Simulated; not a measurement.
# Preparing AlPO4 (P3_121) as a host crystal, part 2 of 3

Aim: the runs on the perfect crystal AlPO4 (P3_121) that a defect calculation needs first.

Plane-wave PAW DFT, LDA; single point of the host's primitive cell on a dense mesh (the session's first sound run).

So far: Starting point; Primitive cell on a dense mesh; Self-consistent run.

## 4. Defect free supercell relaxed from its symmetric sites

This cell, the one that will hold the defects, is built from the relaxed host. Its coarser k-points can move the atoms a little, so it is relaxed from the symmetric sites, as the reference for the test of stability.

This step: plane-wave PAW DFT, LDA; relaxation of the defect-free supercell from its symmetric sites.

The input, pristine.symmetric/input.yaml:

```yaml
crystal:
  lattice:
    - [9.7710132992, 5.71e-08, 0.0]
    - [-7.3282600485, 12.6929185639, 0.0]
    - [0.0, 0.0, 10.8476366145]
  atoms:
    - { symbol: Al, position: [0.2307286312, 0.0, 0.3333333333] }
    - { symbol: Al, position: [0.0, 0.1538190875, 0.6666666667] }
    - { symbol: Al, position: [0.2692713688, 0.1795142458, 0.0] }
    - { symbol: P, position: [0.230281473, 0.0, 0.8333333333] }
    - { symbol: P, position: [0.0, 0.153520982, 0.1666666667] }
    - { symbol: P, position: [0.269718527, 0.1798123513, 0.5] }
    - { symbol: O, position: [0.1331602813, 0.136985227, 0.1197085146] }
    - { symbol: O, position: [0.2945221596, 0.2851216272, 0.4530418479] }
    - { symbol: O, position: [0.0723175592, 0.2445598125, 0.7863751813] }
    - { symbol: O, position: [0.4276824408, 0.1963481064, 0.5469581521] }
    - { symbol: O, position: [0.3668397188, 0.0482117061, 0.2136248187] }
    - { symbol: O, position: [0.2054778404, 0.0887735208, 0.8802914854] }
    - { symbol: O, position: [0.207496055, 0.10035104, 0.3942738334] }
    - { symbol: O, position: [0.34947344, 0.0379796633, 0.7276071667] }
    - { symbol: O, position: [0.443030505, 0.19500263, 0.0609405] }
    - { symbol: O, position: [0.056969495, 0.2329822934, 0.2723928333] }
    - { symbol: O, position: [0.292503945, 0.29535367, 0.9390595] }
    - { symbol: O, position: [0.15052656, 0.1383307033, 0.6057261666] }
    - { symbol: Al, position: [0.2307286312, 0.3333333333, 0.3333333333] }
    - { symbol: Al, position: [0.0, 0.4871524208, 0.6666666667] }
    - { symbol: Al, position: [0.2692713688, 0.5128475792, 0.0] }
    - { symbol: P, position: [0.230281473, 0.3333333333, 0.8333333333] }
    - { symbol: P, position: [0.0, 0.4868543154, 0.1666666667] }
    - { symbol: P, position: [0.269718527, 0.5131456846, 0.5] }
    - { symbol: O, position: [0.1331602813, 0.4703185603, 0.1197085146] }
    - { symbol: O, position: [0.2945221596, 0.6184549605, 0.4530418479] }
    - { symbol: O, position: [0.0723175592, 0.5778931458, 0.7863751813] }
    - { symbol: O, position: [0.4276824408, 0.5296814397, 0.5469581521] }
    - { symbol: O, position: [0.3668397188, 0.3815450395, 0.2136248187] }
    - { symbol: O, position: [0.2054778404, 0.4221068542, 0.8802914854] }
[... 72 atom lines left out ...]
    - { symbol: O, position: [0.707496055, 0.7670177066, 0.3942738334] }
    - { symbol: O, position: [0.84947344, 0.70464633, 0.7276071667] }
    - { symbol: O, position: [0.943030505, 0.8616692967, 0.0609405] }
    - { symbol: O, position: [0.556969495, 0.89964896, 0.2723928333] }
    - { symbol: O, position: [0.792503945, 0.9620203367, 0.9390595] }
    - { symbol: O, position: [0.65052656, 0.80499737, 0.6057261666] }
basis:
  ecutwfc: 420
  xc_grid: 2
hamiltonian:
  xc: lda
kpoints:
  mp_grid: { grid: [1, 1, 1] }
scf:
  occupations: { method: fermi_dirac, width: 0.01 }
  max_iter: 80
output:
  forces: true
relax:
  f_tol: 0.01
  max_steps: 60
  escape_saddle: false
checkpoint:
  write: "../pristine.symmetric.run"
  compress: false
  write_wavefunctions: false
  write_every: 100000
```

Started as:

```bash
$ dft run input.yaml --threads 4 --pin off --max-ram 7536MiB --backend cpu --events-out ev --progress --plain --runs-dir out
```

Numbers of over 12 decimals in the logs are rounded to 6 here.

The program printed:

```text
[... repeated set-up lines and file paths are left out, and long positions are rounded to six places ...]
[...]
Crystal: 108 atoms, lattice volume = 1345.353 Å³
Basis set: ecut = 420 eV, 26349 PW (Γ), exchange–correlation on 144×200×150 points (8 copies of the dense FFT grid, shifted against one another)
Bands: 396, of which v1, the nominal top of the filled ones, is band 288 counted from 1 (287 counted from 0)
Symmetry: 6 space group operations
[...]
k-points: 1
[...]
SCF iter   1: F=—  HF=-62387.939855 eV  |F-HF|=—  |Δ(HF+E_count)|=         —  Δρ=1.33e-2  dr2=2.15e0  ethr=1.77e-3  ⟨swp⟩=6.0  Hψ=1916  notcnv=0  defer=94
[...]
SCF iter   7: F=-62387.281747 eV  HF=-62387.281747 eV  |F-HF|=1.21e-7  |Δ(HF+E_count)|=   6.90e-6  Δρ=7.69e-6  dr2=7.27e-7  ethr=4.34e-10  ⟨swp⟩=3.0  Hψ=1451  notcnv=0
SCF 1 converged in 7 iterations: F = -62387.281747 eV  dr2 = 7.27e-7
[...]
relax step   1: F+E_penalty+E_count = -62387.28174697 eV  Δ(F+E_penalty+E_count) = +0.000e0 eV  max|allowed force component| = 9.559e-3 eV/Å  Δτ_max = 0.0000 Å  (7 SCF iters, dr2 threshold 2.50e-6 eV, accepted)
[...]
iter 1 solved again at ethr=1.25e-10 eV; its pass at ethr=3.10e-3 eV (dr2=7.21e-7 eV) is discarded
[...]
SCF iter   3: F=-62387.281747 eV  HF=-62387.281747 eV  |F-HF|=4.41e-8  |Δ(HF+E_count)|=   1.33e-7  Δρ=2.87e-6  dr2=9.36e-8  ethr=1.74e-11  ⟨swp⟩=5.0  Hψ=1119  notcnv=0
SCF 2 converged in 3 iterations: F = -62387.281747 eV  dr2 = 9.36e-8
relax step   2: F+E_penalty+E_count = -62387.28174707 eV  Δ(F+E_penalty+E_count) = -9.638e-8 eV  max|allowed force component| = 9.524e-3 eV/Å  Δτ_max = 0.0000 Å  (3 SCF iters, accepted)
SCF converged after 3 iterations
Free energy (F): -62387.281747 eV
[...]
Internal energy: -62387.281747 eV  (E = F + TS)
E sigma→0 (E₀):  -62387.281747 eV
Fermi energy:    5.123348 eV
[...]
--- Forces (eV/Å), atoms counted from 1 ---
  atom   1  Al     0.00445930    -0.00005924    -0.00017670
  atom   2  Al     0.00179586     0.00107896    -0.00281787
  atom   3  Al     0.00175155    -0.00085621     0.00297148
  atom   4  P      0.00099016    -0.00007902    -0.00003393
  atom   5  P      0.00460098    -0.00055978    -0.00312619
  atom   6  P      0.00455961     0.00053969     0.00319307
  atom   7  O     -0.00952445     0.00152637    -0.00463400
  atom   8  O      0.00151116     0.00641333    -0.00849823
  atom   9  O      0.00155415    -0.00075990    -0.00100596
  atom  10  O     -0.00928935    -0.00148453     0.00461158
  atom  11  O      0.00163012    -0.00638173     0.00874346
  atom  12  O      0.00185630     0.00062101     0.00074479
  atom  13  O      0.00084636    -0.00187526     0.00006741
  atom  14  O     -0.00109477    -0.00097031     0.00211333
  atom  15  O     -0.00272930     0.00418668    -0.00135644
  atom  16  O      0.00081111     0.00184282    -0.00014873
  atom  17  O     -0.00096075     0.00105264    -0.00191694
  atom  18  O     -0.00277188    -0.00423254     0.00127053
  atom  19  Al     0.00445930    -0.00005924    -0.00017670
  atom  20  Al     0.00179586     0.00107896    -0.00281787
  atom  21  Al     0.00175155    -0.00085621     0.00297148
  atom  22  P      0.00099016    -0.00007902    -0.00003393
  atom  23  P      0.00460098    -0.00055978    -0.00312619
  atom  24  P      0.00455961     0.00053969     0.00319307
  atom  25  O     -0.00952445     0.00152637    -0.00463400
  atom  26  O      0.00151116     0.00641333    -0.00849823
  atom  27  O      0.00155415    -0.00075990    -0.00100596
  atom  28  O     -0.00928935    -0.00148453     0.00461158
  atom  29  O      0.00163012    -0.00638173     0.00874346
  atom  30  O      0.00185630     0.00062101     0.00074479
  atom  31  O      0.00084636    -0.00187526     0.00006741
  atom  32  O     -0.00109477    -0.00097031     0.00211333
  atom  33  O     -0.00272930     0.00418668    -0.00135644
  atom  34  O      0.00081111     0.00184282    -0.00014873
  atom  35  O     -0.00096075     0.00105264    -0.00191694
  atom  36  O     -0.00277188    -0.00423254     0.00127053
  atom  37  Al     0.00445930    -0.00005924    -0.00017670
  atom  38  Al     0.00179586     0.00107896    -0.00281787
  atom  39  Al     0.00175155    -0.00085621     0.00297148
  atom  40  P      0.00099016    -0.00007902    -0.00003393
[...]
atom  97  O     -0.00952445     0.00152637    -0.00463400
  atom  98  O      0.00151116     0.00641333    -0.00849823
  atom  99  O      0.00155415    -0.00075990    -0.00100596
  atom 100  O     -0.00928935    -0.00148453     0.00461158
  atom 101  O      0.00163012    -0.00638173     0.00874346
  atom 102  O      0.00185630     0.00062101     0.00074479
  atom 103  O      0.00084636    -0.00187526     0.00006741
  atom 104  O     -0.00109477    -0.00097031     0.00211333
  atom 105  O     -0.00272930     0.00418668    -0.00135644
  atom 106  O      0.00081111     0.00184282    -0.00014873
  atom 107  O     -0.00096075     0.00105264    -0.00191694
  atom 108  O     -0.00277188    -0.00423254     0.00127053
  max |Σ_I F_I| component: 2.30e-5 eV/Å
--- Relaxed structure (2 steps of the walk, 2 accepted, 0 SCFs on fresh bases) ---
  F+E_penalty+E_count = -62387.28174707 eV   max|allowed force component| = 9.524e-3 eV/Å
  atoms:
    - { symbol: Al, position: [0.2307286312, 0, 0.3333333333] }
    - { symbol: Al, position: [0.0, 0.1538190875, 0.666667] }
    - { symbol: Al, position: [0.2692713688, 0.179514, 0.0] }
    - { symbol: P, position: [0.230281, 0.0, 0.833333] }
    - { symbol: P, position: [0.0, 0.153521, 0.1666666667] }
    - { symbol: P, position: [0.269718527, 0.179812, 0.5] }
    - { symbol: O, position: [0.133160, 0.136985, 0.1197085146] }
    - { symbol: O, position: [0.2945221596, 0.2851216272, 0.4530418479] }
    - { symbol: O, position: [0.072318, 0.2445598125, 0.786375] }
    - { symbol: O, position: [0.427682, 0.196348, 0.546958] }
    - { symbol: O, position: [0.3668397188, 0.048212, 0.213625] }
    - { symbol: O, position: [0.2054778404, 0.088774, 0.8802914854] }
    - { symbol: O, position: [0.207496, 0.100351, 0.394274] }
    - { symbol: O, position: [0.34947344, 0.037980, 0.7276071667] }
    - { symbol: O, position: [0.443031, 0.195003, 0.0609405] }
    - { symbol: O, position: [0.056969, 0.232982, 0.2723928333] }
    - { symbol: O, position: [0.292503945, 0.29535367, 0.939060] }
    - { symbol: O, position: [0.15052656, 0.138331, 0.6057261666] }
    - { symbol: Al, position: [0.230729, 0.333333, 0.3333333333] }
    - { symbol: Al, position: [0.0, 0.487152, 0.666667] }
    - { symbol: Al, position: [0.2692713688, 0.512848, 0.0] }
    - { symbol: P, position: [0.230281, 0.333333, 0.833333] }
    - { symbol: P, position: [0.0, 0.486854, 0.1666666667] }
    - { symbol: P, position: [0.269718527, 0.513146, 0.5] }
    - { symbol: O, position: [0.133160, 0.4703185603, 0.1197085146] }
    - { symbol: O, position: [0.2945221596, 0.618455, 0.4530418479] }
    - { symbol: O, position: [0.072318, 0.577893, 0.786375] }
    - { symbol: O, position: [0.427682, 0.5296814397, 0.546958] }
    - { symbol: O, position: [0.366840, 0.381545, 0.213625] }
    - { symbol: O, position: [0.205478, 0.422107, 0.8802914854] }
    - { symbol: O, position: [0.207496, 0.4336843733, 0.394274] }
    - { symbol: O, position: [0.34947344, 0.371313, 0.7276071667] }
    - { symbol: O, position: [0.443031, 0.528336, 0.0609405] }
    - { symbol: O, position: [0.056969, 0.5663156267, 0.2723928333] }
    - { symbol: O, position: [0.292503945, 0.628687, 0.939060] }
    - { symbol: O, position: [0.150527, 0.471664, 0.6057261666] }
    - { symbol: Al, position: [0.230729, 0.666667, 0.3333333333] }
    - { symbol: Al, position: [0.0, 0.820486, 0.666667] }
    - { symbol: Al, position: [0.269271, 0.846181, 0.0] }
    - { symbol: P, position: [0.230281, 0.666667, 0.833333] }
    - { symbol: P, position: [0.0, 0.820188, 0.1666666667] }
    - { symbol: P, position: [0.269719, 0.846479, 0.5] }
    - { symbol: O, position: [0.133160, 0.803652, 0.1197085146] }
    - { symbol: O, position: [0.2945221596, 0.951788, 0.4530418479] }
    - { symbol: O, position: [0.072318, 0.911226, 0.786375] }
    - { symbol: O, position: [0.4276824408, 0.863015, 0.546958] }
    - { symbol: O, position: [0.366840, 0.7148783728, 0.213625] }
    - { symbol: O, position: [0.205478, 0.7554401875, 0.8802914854] }
    - { symbol: O, position: [0.207496, 0.767018, 0.394274] }
    - { symbol: O, position: [0.34947344, 0.70464633, 0.7276071667] }
    - { symbol: O, position: [0.443031, 0.8616692967, 0.0609405] }
    - { symbol: O, position: [0.056969, 0.899649, 0.2723928333] }
    - { symbol: O, position: [0.292503945, 0.962020, 0.939060] }
    - { symbol: O, position: [0.150527, 0.804997, 0.6057261666] }
    - { symbol: Al, position: [0.7307286312, 0.0, 0.3333333333] }
    - { symbol: Al, position: [0.5, 0.1538190875, 0.666667] }
    - { symbol: Al, position: [0.7692713688, 0.179514, 0.0] }
    - { symbol: P, position: [0.730281473, 0, 0.833333] }
    - { symbol: P, position: [0.5, 0.153521, 0.1666666667] }
    - { symbol: P, position: [0.769718527, 0.1798123513, 0.5] }
    - { symbol: O, position: [0.633160, 0.136985, 0.1197085146] }
    - { symbol: O, position: [0.7945221596, 0.2851216272, 0.4530418479] }
    - { symbol: O, position: [0.5723175592, 0.244560, 0.786375] }
    - { symbol: O, position: [0.927682, 0.196348, 0.546958] }
[...]
- { symbol: Al, position: [0.730729, 0.333333, 0.3333333333] }
    - { symbol: Al, position: [0.5, 0.487152, 0.666667] }
    - { symbol: Al, position: [0.7692713688, 0.512848, 0.0] }
    - { symbol: P, position: [0.730281, 0.333333, 0.833333] }
    - { symbol: P, position: [0.500000, 0.486854, 0.1666666667] }
    - { symbol: P, position: [0.769718527, 0.513146, 0.5] }
[...]
- { symbol: Al, position: [0.730729, 0.666667, 0.3333333333] }
    - { symbol: Al, position: [0.5, 0.820486, 0.666667] }
    - { symbol: Al, position: [0.7692713688, 0.846181, 0.0] }
    - { symbol: P, position: [0.730281, 0.666667, 0.833333] }
    - { symbol: P, position: [0.500000, 0.820188, 0.1666666667] }
    - { symbol: P, position: [0.769719, 0.846479, 0.5] }
    - { symbol: O, position: [0.633160, 0.803652, 0.1197085146] }
    - { symbol: O, position: [0.794522, 0.951788, 0.4530418479] }
    - { symbol: O, position: [0.5723175592, 0.911226, 0.786375] }
    - { symbol: O, position: [0.9276824408, 0.863015, 0.546958] }
    - { symbol: O, position: [0.866840, 0.714878, 0.213625] }
    - { symbol: O, position: [0.7054778404, 0.7554401875, 0.8802914854] }
    - { symbol: O, position: [0.707496055, 0.767018, 0.394274] }
    - { symbol: O, position: [0.849473, 0.70464633, 0.7276071667] }
    - { symbol: O, position: [0.943031, 0.8616692967, 0.0609405] }
    - { symbol: O, position: [0.556969, 0.899649, 0.2723928333] }
    - { symbol: O, position: [0.792504, 0.962020, 0.939060] }
    - { symbol: O, position: [0.650527, 0.804997, 0.6057261666] }
```

Elapsed: 10 s, on 4 threads of AMD EPYC 9R14 (Zen 4), shared host; peak memory 1.7 GiB; 37 s of CPU time.

Hardly anything moved in the relaxation; the energy changed by under 0.2 meV an atom.

[end of part 2 of 3]

[Logs are printed without paths, hosts, clocks, repeated set-up lines and the standing remarks that a program may print on its own settings, such as how far it seeks lower states.]

[Hosts, paths, dates, database ids (printed as entryN), source tags and the programs' standing remarks are cut or masked in the printed files.]

[Runs of the host that timed out are not shown.]

[For some hosts the program warned that the k-mesh of the response run may be too coarse for force constants and the static dielectric constant; such warnings are not always shown.]
